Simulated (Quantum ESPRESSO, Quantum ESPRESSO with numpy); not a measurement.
## C (Diamond): strain of the first free axis against imposed strain, fitted and tested on a withheld row

System: C (Diamond), 2 C in the cell. From the study “C (Diamond) under biaxial strain, [111] free”.

Method: DFT PBEsol, scalar-relativistic, plane waves, GBRV ultrasoft pseudopotentials (Quantum ESPRESSO 7.5). Settings shared by all rows: cutoff 45 Ry, 8×8×8 k-mesh. Under compression the gap changes by +7 meV for each per cent of compression (line through 5 points, worst residual 6 meV). Under tension the gap changes by -66 meV for each per cent of tension (line through 5 points, worst residual 1 meV). The strain splits the valence top: the next level lies 55 meV below it at -1 % and 32 meV below it at +1 %. Without spin–orbit coupling, spacings that are not well above its splitting, and the hole masses, are not those of the real crystal. Semilocal functionals usually give gaps that are too small, and light masses that are too light along with them.

In-plane strain imposed, axis [111] free.

Results; the value marked ? is withheld:

```csv
imposed strain,strain of the first free axis
-0.02,?
-0.015,0.00170
-0.01,0.00113
-0.005,0.00057
0,0.00003
0.005,-0.00051
0.01,-0.00103
0.015,-0.00154
0.02,-0.00205
```

Fit the rows given and predict the strain of the first free axis at imposed strain = -0.02.

**Law.** Within linear elasticity a free axis answers in proportion to the imposed strain x; a constant takes up the residual stress of the start and a quadratic term the anharmonic part. In symbols, η = c0 + c1 x + c2 x².

**Fit.** Least squares on 8 rows gives c0 = 2.7619e-5, c1 = -0.108095 and c2 = 0.219048.

```csv
imposed strain,computed,fit,computed − fit
-0.015,0.00170,0.001698,0.000002
-0.01,0.00113,0.001130,0.000000
-0.005,0.00057,0.000574,-0.000004
0,0.00003,0.000028,0.000002
0.005,-0.00051,-0.000507,-0.000003
0.01,-0.00103,-0.001031,0.000001
0.015,-0.00154,-0.001545,0.000005
0.02,-0.00205,-0.002047,-0.000003
```

The ratio is c1 = -0.108.

**Prediction.** At imposed strain = -0.02 the law predicts 0.002277. The computed value is 0.00228, within one unit of its last digit of the prediction. The row lies beyond the fitted rows, so this is an extrapolation. The miss is of the size of the rounding of the printed values.

Wall times in the study that this comes from, which may hold more runs than are used here (Quantum ESPRESSO's pw.x, PBEsol, C, 2 atoms, cutoff 45 Ry), all on 3 MPI ranks of Intel Xeon at 2.80GHz (Skylake/Cascade Lake), shared host:

| run | k-mesh | dense mesh | runs | wall time |
| --- | --- | --- | --- | --- |
| SCF | 8×8×8 | – | 4 | 2.2 to 3.3 s each |
| cell relaxation | 8×8×8 | – | 1 | 4.5 s |
| relaxation of atoms | 8×8×8 | – | 17 | 3.3 to 6.9 s each |
| states at fixed density | 16×16×16 | 16×16×16 | 1 | 8.4 s |
| bands at fixed density | – | – | 36 | 2.3 to 7.5 s each |
| states at fixed density | 12×12×12 | 12×12×12 | 8 | 4.5 to 5.8 s each |

Each time is that of one step. Some steps read the files of earlier runs, which need not all be listed here.

[Launcher and loader lines and one remark on files are left out of these logs.]

[Logs are printed without paths, hosts, clocks, repeated set-up lines and the standing remarks that a program may print on its own settings, such as how far it seeks lower states.]

[Hosts, paths, dates, database ids (printed as entryN), source tags and the programs' standing remarks are cut or masked in the printed files.]
